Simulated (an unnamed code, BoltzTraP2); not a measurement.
# GaAs: gap and masses at several levels of theory

Which level of theory is worth its cost for the band edges of GaAs?

Calculated with the unnamed code; DFT PBEsol, scalar-relativistic, plane waves, PAW, in the first sound run; inputs show where later runs differ.

Experimental background.

For GaAs, zincblende (semi-insulating GaAs(001) reference substrate, 300 K), “Evidence of valence band perturbations in GaAsN/GaAs(001): A combined variable-angle spectroscopic ellipsometry and modulated photoreflectance investigation” (2008, arxiv:0805.2212) gives, by modulated photoreflectance, low-field lineshape fit: band gap (direct gap E0 at Gamma from PR) 1.418 ± 0.005 eV.

Most raw output is cut from this account.

### 1. The structure

The structure is cubic, space group F-43m (No. 216). The conventional cell has a = 5.654 Å, b = 5.654 Å, c = 5.654 Å, α = 90.00°, β = 90.00°, γ = 90.00°. Ga has 4 As at 2.45 Å nearest. Nearest to As lie 4 Ga at 2.45 Å. Farther neighbours are not listed.

### 2. The cell as tabulated

The cell keeps its given size, so that the results do not carry the functional's error in volume. Symmetry or small forces leave the ions in place.

Input file input.yaml:

```yaml
crystal:
  lattice:
    - [0.0, 2.82685, 2.82685]
    - [2.82685, 0.0, 2.82685]
    - [2.82685, 2.82685, 0.0]
  atoms:
    - { symbol: Ga, position: [0.0, 0.0, 0.0] }
    - { symbol: As, position: [0.75, 0.75, 0.75] }
kpoints:
  mp_grid: { grid: [12, 12, 12] }
hamiltonian:
  xc: pbesol
scf:
  occupations: { method: gaussian, width: 0.02 }
output:
  forces: true
  stress: true
  eigenvalues: true
  populations: true
  write_density: true
  write_potential: true
  elf: true
  volumetric_format: npy
```

Started as:

```console
dft run input.yaml --threads 4 --pin off --max-ram 9216MiB --backend cpu --events-out ev --progress --plain --runs-dir out
```

The job ended after 1.9 s (4 threads of Intel Xeon Platinum 8488C (Sapphire Rapids), shared host; peak memory 0.48 GiB).

Numbers from this step:

```yaml
free_energy: -8556.8598 eV
pressure: 0.2069 GPa
energy_per_atom: -4278.4299 eV
volume_per_atom: 22.59 Å³
vbm_k: 0, 0, 0
cbm_k: 0, 0, 0
gap_on_the_ground_state_mesh: 0.4422 eV
direct_gap_on_the_ground_state_mesh: 0.4422 eV
```

At this level the gap is 0.44 eV on the k-mesh of the self-consistent run, which can miss the band edges.

### 3. Effective masses

Central differences along 13 directions give the curvature at each extremum. Two step lengths are used, which the caption names.

input.yaml, the sections that differ from step 2:

```yaml
scf:
  occupations: { method: gaussian, width: 0.01 }
  n_extra_bands: 8
output:
  eigenvalues: true
  eigenstates:
    kpoints:
      - [0.0, 0.0, 0.0]
      - [0.0, 0.003599257, 0.003599257]
      - [0.003599257, 0.0, 0.003599257]
      - [0.003599257, 0.003599257, 0.0]
      - [0.002545059, 0.002545059, 0.005090118]
      - [-0.002545059, 0.002545059, 0.0]
      - [0.002545059, 0.005090118, 0.002545059]
      - [-0.002545059, 0.0, 0.002545059]
      [... 204 more points cut here ...]
checkpoint:
  read: start.run
  write: ck
  compress: false
  write_wavefunctions: false
  write_every: 100000
# crystal, kpoints, hamiltonian: as in step 2
```

Elapsed: 4.4 s, on 4 threads; peak memory 0.47 GiB.

Numbers from this step:

```yaml
gap: 0.4422 eV
least_direct_gap_at_the_extrema: 0.4422 eV
```

Principal masses from central differences at 0.008 and 0.03 1/Å; none where several bands meet, where no mass tensor could be fitted or where the gap at the point is too small for a parabola. Band extrema:

```tsv
band	point	k1	k2	k3	valleys in the zone	degeneracy	E - E_VBM (eV)	direct gap there (eV)	m1 (m_e)	m2 (m_e)	m3 (m_e)	DOS mass of one valley (m_e)	conductivity mass (m_e)	non-parabolicity (1/eV)
conduction	Γ	0	0	0	1	1	0.4422	0.4422	0.0262	0.0262	0.0262	0.0262	0.0262	2.2
conduction	L	0	0	-0.5	4	1	0.9293	2.075	0.0992	0.0992	1.72	0.257	0.145	0.47
conduction	Γ-X 0.86	0	0.4304	0.4304	6	1	1.318	3.929	0.214	0.214	1.13	0.373	0.294	-
valence	Γ	0	0	0	1	3	0	0.4422	-	-	-	-	-	-
```

The refined gap is 0.442 eV, within a few meV of the value on the ground-state mesh. The valence top is threefold here, which spin–orbit coupling would split.

### 4. Ground state, LDA

This step: DFT LDA, scalar-relativistic, plane waves, PAW (unnamed code).

input.yaml, the sections that differ from step 3:

```yaml
hamiltonian:
  xc: lda
scf:
  occupations: { method: gaussian, width: 0.01 }
output:
  forces: true
  stress: true
  eigenvalues: true
  populations: true
# crystal, kpoints: as in step 3
# checkpoint: removed
```

Wall time 1.8 s (4 threads); peak memory 0.46 GiB; 6.1 s of CPU time.

Numbers from this step:

| Quantity | Value |
| --- | --- |
| free energy | -8481.2904 eV |
| pressure | -1.877 GPa |
| energy per atom | -4240.6452 eV |
| gap on the ground-state mesh | 0.2848 eV |
| direct gap on the ground-state mesh | 0.2848 eV |

For the gap on the ground-state mesh, step 2 gave 0.442 eV; this run, with LDA and smearing width 0.01 eV, gives 0.285 eV.

### 5. Curvature at the band edges, LDA

input.yaml, the sections that differ from step 4:

```yaml
scf:
  occupations: { method: gaussian, width: 0.01 }
  n_extra_bands: 8
output:
  eigenvalues: true
  eigenstates:
    kpoints:
      - [0.0, 0.0, 0.0]
      - [0.0, 0.003599257, 0.003599257]
      - [0.003599257, 0.0, 0.003599257]
      - [0.003599257, 0.003599257, 0.0]
      - [0.002545059, 0.002545059, 0.005090118]
      - [-0.002545059, 0.002545059, 0.0]
      - [0.002545059, 0.005090118, 0.002545059]
      - [-0.002545059, 0.0, 0.002545059]
      [... 151 more points cut here ...]
checkpoint:
  read: start.run
  write: ck
  compress: false
  write_wavefunctions: false
  write_every: 100000
# crystal, kpoints, hamiltonian: as in step 4
```

Run time: 3.6 s. Hardware: 4 threads; peak memory 0.46 GiB; 13 s of CPU time.

Numbers from this step:

| Quantity | Value |
| --- | --- |
| gap | 0.2848 eV |
| least direct gap at the extrema | 0.2848 eV |

Principal masses from central differences at 0.008 and 0.03 1/Å; none where several bands meet, where no mass tensor could be fitted or where the gap at the point is too small for a parabola. Band extrema:

```tsv
band	point	k1	k2	k3	valleys in the zone	degeneracy	E - E_VBM (eV)	direct gap there (eV)	m1 (m_e)	m2 (m_e)	m3 (m_e)	DOS mass of one valley (m_e)	conductivity mass (m_e)	non-parabolicity (1/eV)
conduction	Γ	0	0	0	1	1	0.2848	0.2848	0.0175	0.0175	0.0175	0.0175	0.0175	3.2
conduction	L	0	0	-0.5	4	1	0.8478	1.991	0.0965	0.0965	1.72	0.252	0.141	0.48
valence	Γ	0	0	0	1	3	0	0.2848	-	-	-	-	-	-
```

The gap goes from 0.44 eV at the first level to 0.28 eV.

### 6. Self-consistent run, PBE

The same cell under PBE, so that only the level of theory changes.

This step: DFT PBE, scalar-relativistic, plane waves, PAW (unnamed code).

input.yaml, the sections that differ from step 5:

```yaml
hamiltonian:
  xc: pbe
scf:
  occupations: { method: gaussian, width: 0.01 }
output:
  forces: true
  stress: true
  eigenvalues: true
  populations: true
# crystal, kpoints: as in step 5
# checkpoint: removed
```

Run time: 2.1 s. Hardware: 4 threads; peak memory 0.47 GiB; 7.2 s of CPU time.

Numbers from this step:

* free energy: -8639.8387 eV
* pressure: 3.294 GPa
* energy per atom: -4319.9193 eV
* gap on the ground-state mesh: 0.5163 eV
* direct gap on the ground-state mesh: 0.5163 eV

Against step 4 (now PBE), the gap on the ground-state mesh goes from 0.285 to 0.516 eV.

### 7. Effective masses, PBE

The geometry of step 3 again, with the functional changed.

input.yaml, the sections that differ from step 6:

```yaml
scf:
  occupations: { method: gaussian, width: 0.01 }
  n_extra_bands: 8
output:
  eigenvalues: true
  eigenstates:
    kpoints:
      - [0.0, 0.0, 0.0]
      - [0.0, 0.003599257, 0.003599257]
      - [0.003599257, 0.0, 0.003599257]
      - [0.003599257, 0.003599257, 0.0]
      - [0.002545059, 0.002545059, 0.005090118]
      - [-0.002545059, 0.002545059, 0.0]
      - [0.002545059, 0.005090118, 0.002545059]
      - [-0.002545059, 0.0, 0.002545059]
      [... 204 more points cut here ...]
checkpoint:
  read: start.run
  write: ck
  compress: false
  write_wavefunctions: false
  write_every: 100000
# crystal, kpoints, hamiltonian: as in step 6
```

Total energies of two functionals don't compare.

Elapsed: 4.7 s, on 4 threads; peak memory 0.44 GiB.

This step gave:

```
gap                             : 0.5163 eV
least direct gap at the extrema : 0.5163 eV
```

Principal masses from central differences at 0.008 and 0.03 1/Å; none where several bands meet, where no mass tensor could be fitted or where the gap at the point is too small for a parabola. Band extrema:

```tsv
band	point	k1	k2	k3	valleys in the zone	degeneracy	E - E_VBM (eV)	direct gap there (eV)	m1 (m_e)	m2 (m_e)	m3 (m_e)	DOS mass of one valley (m_e)	conductivity mass (m_e)	non-parabolicity (1/eV)
conduction	Γ	0	0	0	1	1	0.5163	0.5163	0.0304	0.0304	0.0304	0.0304	0.0304	1.9
conduction	L	0	0	-0.5	4	1	1.004	2.144	0.103	0.103	1.74	0.263	0.149	0.46
conduction	Γ-X 0.85	0	0.4265	0.4265	6	1	1.421	4.005	0.217	0.217	1.07	0.369	0.295	-
valence	Γ	0	0	0	1	3	0	0.5163	-	-	-	-	-	-
```

The gap goes from 0.44 eV at the first level to 0.52 eV.

### 8. Self-consistent run, r2SCAN

The same cell under r2SCAN, with the cutoff that its files recommend.

This step: DFT r2SCAN, scalar-relativistic, plane waves, PAW (unnamed code).

input.yaml, the sections that differ from step 7:

```yaml
hamiltonian:
  xc: r2scan
scf:
  occupations: { method: gaussian, width: 0.01 }
output:
  forces: true
  stress: true
  eigenvalues: true
  populations: true
# crystal, kpoints: as in step 7
# checkpoint: removed
```

Wall time 3.6 s (4 threads); peak memory 0.6 GiB; 13 s of CPU time.

Numbers from this step:

* free energy: -8655.7574 eV
* pressure: 0.5145 GPa
* energy per atom: -4327.8787 eV
* gap on the ground-state mesh: 1.016 eV
* direct gap on the ground-state mesh: 1.016 eV

Against step 6 (now r2SCAN and cutoff 500 eV), the gap on the ground-state mesh goes from 0.516 to 1.02 eV and the pressure goes from 3.29 GPa to 0.515 GPa. The first move goes the expected way: in the generalised Kohn-Sham scheme the meta-GGA's τ-dependent potential widens gaps.

### 9. Curvature at the band edges, r2SCAN

Against step 7, at the same geometry, the functional and the cutoff change.

input.yaml, the sections that differ from step 8:

```yaml
scf:
  occupations: { method: gaussian, width: 0.01 }
  n_extra_bands: 8
output:
  eigenvalues: true
  eigenstates:
    kpoints:
      - [0.0, 0.0, 0.0]
      - [0.0, 0.003599257, 0.003599257]
      - [0.003599257, 0.0, 0.003599257]
      - [0.003599257, 0.003599257, 0.0]
      - [0.002545059, 0.002545059, 0.005090118]
      - [-0.002545059, 0.002545059, 0.0]
      - [0.002545059, 0.005090118, 0.002545059]
      - [-0.002545059, 0.0, 0.002545059]
      [... 204 more points cut here ...]
checkpoint:
  read: start.run
  write: ck
  compress: false
  write_wavefunctions: false
  write_every: 100000
# crystal, kpoints, hamiltonian: as in step 8
```

The cutoff isn't typed and follows the default for these files.

The job ended after 6.9 s (4 threads; peak memory 0.57 GiB).

Numbers from this step:

| Quantity | Value |
| --- | --- |
| gap | 1.016 eV |
| least direct gap at the extrema | 1.016 eV |

Principal masses from central differences at 0.008 and 0.03 1/Å; none where several bands meet, where no mass tensor could be fitted or where the gap at the point is too small for a parabola. Band extrema:

```tsv
band	point	k1	k2	k3	valleys in the zone	degeneracy	E - E_VBM (eV)	direct gap there (eV)	m1 (m_e)	m2 (m_e)	m3 (m_e)	DOS mass of one valley (m_e)	conductivity mass (m_e)	non-parabolicity (1/eV)
conduction	Γ	0	0	0	1	1	1.016	1.016	0.0532	0.0532	0.0532	0.0532	0.0532	1.1
conduction	L	0	0	-0.5	4	1	1.375	2.559	0.11	0.11	1.7	0.273	0.159	0.4
conduction	Γ-X 0.85	0	0.4264	0.4264	6	1	1.706	4.388	0.215	0.215	1.03	0.362	0.291	-
valence	Γ	0	0	0	1	3	0	1.016	-	-	-	-	-	-
```

The gap goes from 0.44 eV at the first level to 1.02 eV.

### 10. Self-consistent run, PBEsol with spin–orbit coupling

This step: DFT PBEsol, spin-orbit coupling, plane waves, PAW (unnamed code).

input.yaml, the sections that differ from step 9:

```yaml
hamiltonian:
  xc: pbesol
  pseudopotentials: { kind: paw_fr }
scf:
  occupations: { method: gaussian, width: 0.01 }
output:
  forces: true
  stress: true
  eigenvalues: true
  populations: true
magnetization:
  noncollinear: true
  spin_orbit: true
# crystal, kpoints: as in step 9
# checkpoint: removed
```

Wall time 9.4 s (4 threads); peak memory 0.71 GiB; 35 s of CPU time.

Numbers from this step:

```yaml
free_energy: -8557.0573 eV
pressure: 0.2000 GPa
energy_per_atom: -4278.5287 eV
gap_on_the_ground_state_mesh: 0.3334 eV
direct_gap_on_the_ground_state_mesh: 0.3334 eV
```

For the gap on the ground-state mesh, step 4 gave 0.285 eV; this run, with PBEsol spin-orbit, gives 0.333 eV.

### 11. Curvature at the band edges, PBEsol with spin–orbit coupling

input.yaml, the sections that differ from step 10:

```yaml
scf:
  occupations: { method: gaussian, width: 0.01 }
  n_extra_bands: 16
output:
  eigenvalues: true
  eigenstates:
    kpoints:
      - [0.0, 0.0, 0.0]
      - [0.0, 0.003599257, 0.003599257]
      - [0.003599257, 0.0, 0.003599257]
      - [0.003599257, 0.003599257, 0.0]
      - [0.002545059, 0.002545059, 0.005090118]
      - [-0.002545059, 0.002545059, 0.0]
      - [0.002545059, 0.005090118, 0.002545059]
      - [-0.002545059, 0.0, 0.002545059]
      [... 204 more points cut here ...]
checkpoint:
  read: start.run
  write: ck
  compress: false
  write_wavefunctions: false
  write_every: 100000
# crystal, kpoints, hamiltonian, magnetization: as in step 10
```

Elapsed: 22 s, on 4 threads; peak memory 0.78 GiB; 84 s of CPU time.

Numbers from this step:

```yaml
gap: 0.3335 eV
valence_splittings: 0.3379 eV below the top, at the valence-band maximum
split_off_energy_at_gamma: 0.3379 eV
gap_on_the_ground_state_mesh: 0.3335 eV
direct_gap_on_the_ground_state_mesh: 0.3335 eV
least_direct_gap_at_the_extrema: 0.3335 eV
```

[end of part 1 of 2]

[Launcher and loader lines and one remark on files are left out of these logs.]

[Logs are printed without paths, hosts, clocks, repeated set-up lines and the standing remarks that a program may print on its own settings, such as how far it seeks lower states.]

[Hosts, paths, dates, database ids (printed as entryN), source tags and the programs' standing remarks are cut or masked in the printed files.]
